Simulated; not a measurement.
# La2O3 (P-3m1): Bi_O, q = 0, part 2 of 3

Wanted: the geometry of Bi_O at charge 0 in La2O3 (P-3m1), and the states that it brings. We take a cell of 40 host atoms with 1 O taken out and 1 Bi put in.

Plane-wave PAW DFT, PBEsol and r2SCAN; relaxation and single points of a defect supercell.

So far: The structure; Relaxation, PBEsol.

**2. Relaxation, PBEsol (continued)**

Level of this step: plane-wave PAW DFT, PBEsol; relaxation of all atoms of a defect supercell.

Step by step:

```
step  energy less that of the first step (eV)  largest force component (eV/Å)
   1                                   0.0000                          4.9083
   2                                  -2.6811                          1.3928
   3                                  -3.8359                          0.9051
   4                                  -3.8245                          1.0116
   5                                  -4.0428                          0.5033
   6                                  -4.0554                          0.2337
   7                                  -3.9148                          0.5501
   8                                  -4.0948                          0.2252
   9                                  -4.1090                          0.0760
  10                                  -4.1106                          0.0234
  11                                  -4.1108                          0.0108
```

Relaxation steps 4, 7 were tried and not accepted.

The atoms that moved most (Å, from the sites as typed, ahead of the random displacement, the mean shift of all atoms taken out):

```
atom      dx      dy      dz  length
La27   0.100  -0.065   0.255   0.281
 O28   0.032  -0.014   0.276   0.278
La11  -0.103   0.056  -0.251   0.277
 O14  -0.025   0.020  -0.272   0.274
La31   0.106   0.071  -0.221   0.255
 La1  -0.017  -0.121  -0.222   0.254
La37   0.002   0.127   0.219   0.253
 La7  -0.100  -0.075   0.218   0.251
```

Final coordinates:

```xyz
40
Lattice="7.8117 0.0000 0.0000 -3.9059 6.7651 0.0000 0.0000 0.0000 12.0827" Properties=species:S:1:pos:R:3 pbc="T T T"
La    1.9315    1.0026    4.3281
La   -0.0271    2.2573    1.3903
O     1.9465    1.1025    1.9646
O    -0.0507    2.2553    3.7377
O    -0.0055   -0.0059   -0.0117
La    1.9612    1.1078   10.6754
La   -0.1053    2.1770    7.7330
O     1.9756    1.0831    8.3278
O    -0.0232    2.2404   10.0989
O    -0.0018    0.0037    6.0307
La   -0.1079    4.5624    4.2992
La   -1.9693    5.6417    1.2412
O    -0.0181    4.5120    1.9541
O    -1.9833    5.6536    3.6221
O    -1.9567    3.3793   -0.0099
La    0.0233    4.4876   10.6678
La   -1.9599    5.6298    7.5621
O     0.0367    4.4780    8.2729
O    -1.9427    5.6239   10.0438
O    -1.9536    3.3890    6.0194
La    5.8500    1.1241    4.5061
La    3.8706    2.2676    1.3962
O     5.8368    1.1331    2.0181
O     3.8546    2.2760    3.7914
O     3.8993   -0.0056   -0.0058
La    5.8679    1.1159   10.8249
La    4.0008    2.1862    7.7699
O     5.8855    1.1100    8.4471
O     3.9125    2.2427   10.1149
O     3.9225    0.0051    6.0518
La    4.0074    4.5776    4.3293
La    1.9326    5.6477    1.3923
O     3.9225    4.5157    1.9666
O     1.9206    5.6732    3.7389
O     1.9464    3.3801   -0.0081
La    3.9195    4.5016   10.6727
La    1.9500    5.7611    7.7339
O     3.9461    4.5012    8.3264
O     1.9440    5.6562   10.0980
Bi    1.9523    3.3805    6.0331
```

The largest force component ends at 0.0108 eV/Å, within the tolerance of 0.02 eV/Å. The energy fell by 4.11 eV, counted from the randomly displaced start.

Neighbours of Bi40 at the end:

```
atom  distance (Å)
La31         2.926
La37         2.926
 La1         2.926
 La7         2.928
La27         2.939
La11         2.941
 O24         3.141
 O18         3.145
```

**3. Single point**

This run also reports how far each state near the gap is spread, and the spin density at the nuclei.

q0_M1.point/input.yaml

```yaml
crystal:
  checkpoint: "../q0_M1.relax.run"
  host: checkpoint
basis:
  ecutwfc: 420
  xc_grid: 2
hamiltonian:
  xc: pbesol
kpoints:
  mp_grid: { grid: [1, 1, 1], shift: [0.25, 0.25, 0.25] }
magnetization:
  spin_polarized: true
  initial_magnetization: 1
  spin_locking: { lock_magnetization: hard }
scf:
  occupations: { method: fixed }
  max_iter: 100
output:
  forces: true
  eigenvalues: true
  charged_corrections:
    epsilon: [4.91, 4.91, 4.84]
    static_epsilon: [26.37, 26.37, 27.13]
    defect_position: [0.5, 0.5, 0.5]
  eigenstates: { localisation: true }
  populations: true
  efg: {}
  band_densities: [{ bands: [v1, v1] }, { bands: [c1, c1] }]
  write_density: true
  write_potential: true
  volumetric_format: npy
checkpoint:
  read: "../q0_M1.relax.run"
  write: "../q0_M1.point.run"
  compress: false
  write_wavefunctions: false
  write_every: 100000
```

Launch:

```bash
dft run input.yaml --threads 2 --pin off --max-ram 3768MiB --backend cpu --events-out ev --progress --plain --runs-dir out
```

Numbers of over 12 decimals in the logs are rounded to 6 here.

Output:

```text
[...]
crystal.checkpoint: the structure is that of <dir>, a `relax` run, at its step 11: its result, under pbesol at a charge of 0 e; 40 atoms read, 0 with a starting moment; crystal.structure_sha256 for this input is
La: projections on atomic orbitals take those of the free atom [Kr 4d10] 4f0 5s2 5p6 5d1 6s2, of charge +0.00 (hamiltonian.pseudopotentials.projection_atoms); the dataset's partial waves leave at most 1.9e-5 of an orbital's norm unspanned inside its sphere
La, Bi: output.efg is read without spin–orbit coupling, which moves field gradients at and beside such atoms by some per cent and up to a factor of two; PAW files take it under magnetization.noncollinear and magnetization.spin_orbit
[...]
Crystal: 40 atoms, lattice volume = 638.538 Å³
Basis set: ecut = 420 eV, 12383 PW (Γ), exchange–correlation on 108×108×162 points (8 copies of the dense FFT grid, shifted against one another)
Bands: 205, of which v1, the nominal top of the filled ones, is band 165 counted from 1 (164 counted from 0)
Symmetry: 1 space group operations
[...]
k-points: 1
[...]
Stability of the state it starts from, as read at its close in the collinear treatment: not read negative (Ritz values of 1 − χ₀K, real part plus size of imaginary part, from 1.1 to 1.8, by its mixing steps under no symmetry); [...]
Starting moments: Σ|m| = 1 μB on 40 of 40 sites; this step starts from the density that it was given
[...]
SCF iter   1: F=—  HF=-123792.240084 eV  |F-HF|=—  |Δ(HF+E_count)|=         —  Δρ=1.00e-6 (↑9.51e-7 ↓1.00e-6)  dr2=2.07e-8  dr2_m=1.62e-10  M=1.000 μB ∫|m|=1.069 μB  β_m=0.30  ethr=1.98e-11  ⟨swp⟩=3.5  Hψ=1009  notcnv=0
[...]
SCF iter   2: F=-123792.240084 eV  HF=-123792.240084 eV  |F-HF|=3.35e-9  |Δ(HF+E_count)|=  6.69e-10  Δρ=5.95e-7 (↑5.62e-7 ↓5.95e-7)  dr2=7.47e-9  dr2_m=8.44e-11  M=1.000 μB ∫|m|=1.069 μB  ethr=6.29e-12  ⟨swp⟩=7.0  Hψ=2099  notcnv=0
SCF 1 converged in 2 iterations: F = -123792.240084 eV  dr2 = 7.47e-9
[...]
SCF converged after 2 iterations
[...]
Magnetization: 1.0000 μB (165.0000 up, 164.0000 down)
Absolute magnetization: 1.0772 μB (∫|ρ↑−ρ↓|, with the PAW one-centre terms)
[...]
Per-site moments (μB) at R_I (Å): [(0.023777, 0.919443), (-2.2799365867046128e-5, 0.958722), (0.000716903, 0.957039), [... 37 left out ...]
Free energy (F): -123792.240084 eV
[...]
Internal energy: -123792.240084 eV  (E = F + TS)
E sigma→0 (E₀):  -123792.240084 eV
Fermi energy:    11.868316 (↑ 11.719493, ↓ 11.868316) eV
[...]
--- Forces (eV/Å), atoms counted from 1 ---
  atom   1  La     0.00824037    -0.00042010    -0.00032581
  atom   2  La     0.00313314    -0.00693703    -0.00090148
  [... 4 atoms left out ...]
  atom   7  La    -0.00089291     0.00399376     0.00539158
  [... 3 atoms left out ...]
  atom  11  La     0.00439969    -0.00021215     0.00186224
  [... 6 atoms left out ...]
  atom  18  O     -0.00803473     0.00079300     0.00695735
  [... 5 atoms left out ...]
  atom  24  O      0.00157313    -0.00251300    -0.01004129
  [... 2 atoms left out ...]
  atom  27  La     0.00111074    -0.00487873    -0.00297387
  [... 3 atoms left out ...]
  atom  31  La     0.00457651    -0.00456116     0.00523480
  [... 5 atoms left out ...]
  atom  37  La     0.00333596     0.00307382     0.00096174
  atom  38  O     -0.00221251    -0.00056060     0.00102426
  [... 1 atom left out ...]
  atom  40  Bi    -0.00189349     0.00012461     0.00034186
  max |Σ_I F_I| component: 1.83e-5 eV/Å
--- PAW observables at the nuclei: V_zz in 10²¹ V/m², potentials from the cell's mean, atoms counted from 1 ---
  atom   1  La V_zz =    -7.470161   η = 0.3937   by run symmetry: allowed
            electrostatic potential = -9879.597808 V   contact ρ = 2244026.978369 e/Å³   contact ρ_s (e/Å³): all electrons +0.532647, valence +0.582646
  [... 10 lines on atoms farther from the defect left out ...]
  atom   7  La V_zz =    -7.402060   η = 0.3395   by run symmetry: allowed
[...]
atom  11  La V_zz =   -13.059989   η = 0.1893   by run symmetry: allowed
[...]
atom  18  O  V_zz =    +1.066890   η = 0.5682   by run symmetry: allowed
[...]
atom  24  O  V_zz =    +1.070161   η = 0.5768   by run symmetry: allowed
[...]
atom  27  La V_zz =   -12.908511   η = 0.1821   by run symmetry: allowed
[...]
atom  31  La V_zz =    -7.261449   η = 0.2322   by run symmetry: allowed
[...]
atom  37  La V_zz =    -6.919129   η = 0.2220   by run symmetry: allowed
[...]
atom  38  O  V_zz =    -0.987113   η = 0.5481   by run symmetry: allowed
[...]
atom  40  Bi V_zz =  +138.939682   η = 0.0623   by run symmetry: allowed
[...]
--- Band table (eV) ---
[...]
--- Löwdin populations: 40 sites ---
  site symbol       q [e]    m [muB]
     0     La     10.3395     0.0610
     1     La     10.2273    -0.0001
  [... 4 atoms left out ...]
     6     La     10.3389     0.0609
  [... 3 atoms left out ...]
    10     La     10.3237     0.0255
  [... 6 atoms left out ...]
    17      O      6.4631     0.0448
  [... 5 atoms left out ...]
    23      O      6.4639     0.0457
  [... 2 atoms left out ...]
    26     La     10.3245     0.0253
  [... 3 atoms left out ...]
    30     La     10.3388     0.0611
  [... 5 atoms left out ...]
    36     La     10.3390     0.0615
    37      O      6.4631     0.0051
  [... 1 atom left out ...]
    39     Bi     14.7919     0.4984
  spilling = 0.002113 (of n_electrons = 329.000000)
--- Band densities, each state counted as filled ---
  window                                       electrons  max residual (eV)  cut levels
  bands: [v1, v1]                    1.000000 + 1.000000             1.7e-5           0
  bands: [c1, c1]                    1.000000 + 1.000000             8.9e-5           0
```

Elapsed: 73 s, on 2 threads of Arm Neoverse N1, shared host; peak memory 1.5 GiB.

From eigenstates.tsv, first k-point; energies on the run's zero. The participation number counts the atoms that a state is spread over, of 40; bands count from 0.

```
spin  band  energy (eV)  occupation  participation  largest share on  share
down   158       10.250        1.00           17.5               O30   0.16
down   159       10.283        1.00           14.2               O35   0.15
down   160       10.314        1.00            9.9               O30   0.23
down   161       10.350        1.00           14.4               O20   0.18
down   162       11.786        1.00            4.5              Bi40   0.45
down   163       11.868        1.00            4.2              Bi40   0.46
down   164       12.150        0.00            4.4              Bi40   0.45
down   165       14.208        0.00           34.9              La11   0.04
down   166       14.394        0.00           26.3              La17   0.07
down   167       14.495        0.00           30.3              La11   0.06
down   168       14.521        0.00           24.0               La7   0.08
  up   159       10.275        1.00           12.8               O35   0.17
  up   160       10.306        1.00            9.9               O30   0.23
  up   161       10.344        1.00           14.2               O20   0.18
  up   162       11.602        1.00            4.6              Bi40   0.45
  up   163       11.685        1.00            4.5              Bi40   0.45
  up   164       11.720        1.00            4.4              Bi40   0.45
  up   165       14.196        0.00           35.0              La11   0.04
  up   166       14.351        0.00           27.0               La1   0.06
  up   167       14.485        0.00           29.4              La11   0.06
  up   168       14.511        0.00           21.7               La7   0.09
  up   169       14.531        0.00           28.1               La1   0.08
```

Under PBEsol at one point at (¼, ¼, ¼), the highest filled state is spin down, spread over 4 of 40 atoms, and the lowest empty one, 0.28 eV above it, is spin down, spread over 4 of 40 atoms.

Löwdin populations of the atoms near the centre, and their excess over far atoms of the same element, which can also hold differences between inequivalent host sites (the log counts sites from 0):

```
atom  distance from the centre (Å)  electrons  excess
Bi40                          0.01     14.792       -
La37                          2.92     10.339   0.130
 La7                          2.92     10.339   0.130
La31                          2.93     10.339   0.130
 La1                          2.93     10.339   0.130
La27                          2.93     10.325   0.115
La11                          2.95     10.324   0.115
 O18                          3.14      6.463  -0.028
```

The largest moments in the atoms' spheres: Bi40 0.30, O24 0.04, O18 0.04, O28 0.03, O14 0.03, La37 0.02 μB.

Isotropic hyperfine couplings from the contact spin densities (Fermi contact term with core polarisation, no dipolar part), the largest:

```
atom  isotope  distance from the centre (Å)  contact spin density (e/Å³)  A (MHz)
Bi40    209Bi                          0.01                        -3.54   -383.0
La37    139La                          2.92                        0.545     51.4
 La1    139La                          2.93                        0.533     50.2
La31    139La                          2.93                        0.494     46.6
 La7    139La                          2.92                        0.481     45.3
La22    139La                          5.15                        0.188     17.8
La16    139La                          5.13                        0.182     17.2
La11    139La                          2.95                       -0.135    -12.8
La27    139La                          2.93                       -0.134    -12.6
 O24      17O                          3.15                        0.102     -9.2
```

Spin density in the ac plane at fractional y = 0.500, through the centre, with atoms of O and Bi within 0.45 Å of it.

Ten even steps from '_' (-0.19 × 1e-2 e/Å³) to '@' (9.56 × 1e-2 e/Å³), each cell a mean:
```
____________________________________________
____________________________________________
____________________________________________
____________________________________________
____________________________________________
____________________________________________
____________________________________________
____________________......__________________
________________..--====::..________________
______________::++%%@@%%==::________________
____________..==##%%==::::__________________
____________..::--........__....____________
____________________......++++::..__________
__________________::==**@@@@**::____________
________________..--++####++--______________
__________________..::::::..________________
____________________________________________
____________________________________________
____________________________________________
____________________________________________
____________________________________________
____________________________________________
____________________________________________
____________________________________________
```
Columns run along a (7.8 Å), rows up along c (12.1 Å). Atoms in or near the plane, at fractional coordinates: O at (0.00, 0.00), O at (0.00, 0.50), O at (0.50, 0.00), Bi at (0.50, 0.50).

Valence density in the ac plane at fractional y = 0.500, through the centre, with atoms of O and Bi within 0.45 Å of it. It is the smooth field of the valence electrons, not physical close to the nuclei.

Ten steps, logarithmic in the rise over the least value, from '_' (0.0 e/Å³) to '@' (7.1 e/Å³), each cell a mean:
```
@@##==::......::--**%%@@##==::......::--**%%
++==--::::----::::--==++==--::::----::::--==
......::--====--::..........::--====--::....
____..::--====--..________..::--====--..____
______..::--::::..__________..::--::::..____
______....::::..____________....::::..______
______..::::::::..__________..::::::::..____
____..::--==--::....______..::--------..____
____..::--==--::::..........::--------::..__
::::..::::::::::::--======--::::::::::..::::
**++--::....::::==**##%%##++--::......::==**
@@%%++::....::--++%%@@@@@@##==::......--**@@
@@##++::....::--++##@@@@%%**==::......--**%%
++==::::..::::::--++****++==--::::::..::--==
......::------::::::----::::::::----::......
____..::--==--::............::--====--::..__
____..::------::..________..::------::..____
______..::::::..____________..::::::....____
______....::::..____________....::::..______
____..::------::..__________::------::..____
____..::--====--....______..::--====--....__
::::::::--==----::::::::::::::--==----::::::
**++--::::::::::::==****++--::::::::::::==**
@@%%++::......::--**@@@@%%++::......::--**@@
```
Columns run along a (7.8 Å), rows up along c (12.1 Å). Atoms in or near the plane, at fractional coordinates: O at (0.00, 0.00), O at (0.00, 0.50), O at (0.50, 0.00), Bi at (0.50, 0.50).

Electrostatic potential energy in the ac plane at fractional y = 0.500, through the centre, with atoms of O and Bi within 0.45 Å of it. With pseudopotentials it is smooth inside the atoms' cores, unlike the true potential.

Values in eV, 13 rows by 16 columns, each cell a mean:
```
 -8   8  13   9   8  11  12  -3  -8   8  13  10   9  11  12  -3
 15  14  10   5   3   7  12  15  15  14  10   5   3   8  13  15
 15  14  13  12  11  12  14  15  15  14  13  12  11  13  14  15
 14  14  13  12  12  14  15  15  15  15  14  12  12  13  14  14
 14  13  10   7   7  10  13  13  13  13  11   8   6   9  12  14
  6  13  13  11  11  10   2 -12 -14  -4  10  11  11  13  14   9
-26   0  15  15  14  10 -15 -29 -29 -26   4  13  14  15  11 -20
 12  14  12  10   9  11   7  -3  -6   2  10  10   9  11  14  13
 14  13  10   7   7  10  13  14  14  14  12   8   6   9  12  14
 14  14  13  13  13  14  15  15  15  15  14  13  13  13  14  14
 15  14  12  10  10  12  14  14  15  14  12  10  10  12  14  15
 15  14  10   5   4   8  13  15  15  14  10   4   3   8  13  15
-16   4  13  11  10  13  11 -11 -16   4  13  11  10  12  11 -11
```
Columns run along a (7.8 Å; values clipped at the 3rd and 97th percentile), rows up along c (12.1 Å). Atoms in or near the plane, at fractional coordinates: O at (0.00, 0.00), O at (0.00, 0.50), O at (0.50, 0.00), Bi at (0.50, 0.50).

**4. Single point on the relaxed structure, r2SCAN**

r2SCAN on the same structure is run to see how far the result rests on the functional, though not on the errors that semilocal functionals share.

q0_M1.r2scan/input.yaml

```yaml
crystal:
  checkpoint: "../q0_M1.relax.run"
  host: checkpoint
basis:
  ecutwfc: 500
  xc_grid: 2
hamiltonian:
  xc: r2scan
kpoints:
  mp_grid: { grid: [1, 1, 1], shift: [0.25, 0.25, 0.25] }
magnetization:
  spin_polarized: true
  initial_magnetization: 1
  spin_locking: { lock_magnetization: hard }
scf:
  occupations: { method: fermi_dirac, width: 0.01 }
  max_iter: 100
output:
  forces: true
  eigenvalues: true
  charged_corrections:
    epsilon: [4.91, 4.91, 4.84]
    static_epsilon: [26.37, 26.37, 27.13]
    defect_position: [0.5, 0.5, 0.5]
checkpoint:
  write: "../q0_M1.r2scan.run"
  compress: false
  write_wavefunctions: false
  write_every: 100000
```

Output:

```text
[...]
Warning: This run holds its total moment fixed (magnetization.spin_locking.lock_magnetization: hard) and mixes its density by anderson or broyden (scf.mixing.algorithm, typed or taken by auto). [...]
[...]
Crystal: 40 atoms, lattice volume = 638.538 Å³
Basis set: ecut = 500 eV, 16155 PW (Γ), exchange–correlation on 120×120×180 points (8 copies of the dense FFT grid, shifted against one another)
Bands: 205, of which v1, the nominal top of the filled ones, is band 165 counted from 1 (164 counted from 0)
Symmetry: 1 space group operations
[...]
k-points: 1
[...]
Starting moments: Σ|m| = 1 μB on 1 of 40 sites
[...]
E sigma→0 (E₀):  -125800.237526 eV
Fermi energy:    12.222685 (↑ 13.150625, ↓ 12.222685) eV
[...]
--- Forces (eV/Å), atoms counted from 1 ---
  atom   1  La     0.02842246    -0.05381281     0.13451626
  atom   2  La     0.01908409    -0.01742329    -0.12134072
  [... 4 atoms left out ...]
  atom   7  La    -0.05128099    -0.00591936    -0.12436885
  [... 3 atoms left out ...]
  atom  11  La    -0.09047928     0.05799929     0.15456514
  [... 6 atoms left out ...]
  atom  18  O     -0.03815398     0.01730463     0.03844132
  [... 5 atoms left out ...]
  atom  24  O      0.03102881    -0.02037399    -0.04127562
  [... 2 atoms left out ...]
  atom  27  La     0.10187126    -0.05151615    -0.15551235
  [... 3 atoms left out ...]
  atom  31  La     0.05144092     0.00861127     0.13583725
  [... 5 atoms left out ...]
  atom  37  La    -0.00390165     0.05195291    -0.12719917
  atom  38  O     -0.03693391     0.00910781    -0.01183471
  [... 1 atom left out ...]
  atom  40  Bi    -0.00020257     0.00134291     0.00089910
  max |Σ_I F_I| component: 3.29e-4 eV/Å
--- Band table (eV) ---
[...]
[key lines of the parts left out:]
SCF converged after 17 iterations
Magnetization: 1.0000 μB (165.0000 up, 164.0000 down)
Free energy (F): -125800.237526 eV
```

The job ended after 4 min (2 threads; peak memory 2.3 GiB; 7.9 min of CPU time).

Reading the cycles: dr2 is the Hartree energy of the density residual (eV), the measure of convergence; HF is the Harris–Foulkes estimate of the energy, which meets the free energy F at convergence.

Under r2SCAN at one point at (¼, ¼, ¼) the largest force component on this structure is 0.16 eV/Å, so it isn't at rest in these settings. Filled and empty levels lie 0.63 eV apart, against 0.28 eV under PBEsol at the same k-points.

The largest moments in the atoms' spheres: Bi40 0.33, O24 0.04, O18 0.04, O28 0.03, O14 0.03, La37 0.02 μB.

[end of part 2 of 3]

[Logs are printed without paths, hosts, clocks, repeated set-up lines and the standing remarks that a program may print on its own settings, such as how far it seeks lower states.]

[Hosts, paths, dates, database ids (printed as entryN), source tags and the programs' standing remarks are cut or masked in the printed files.]

[A defect's name tells the site on which it was built; relaxed atoms can leave that site.]

[For some hosts the program warned that the k-mesh of the response run may be too coarse for force constants and the static dielectric constant; such warnings are not shown here.]
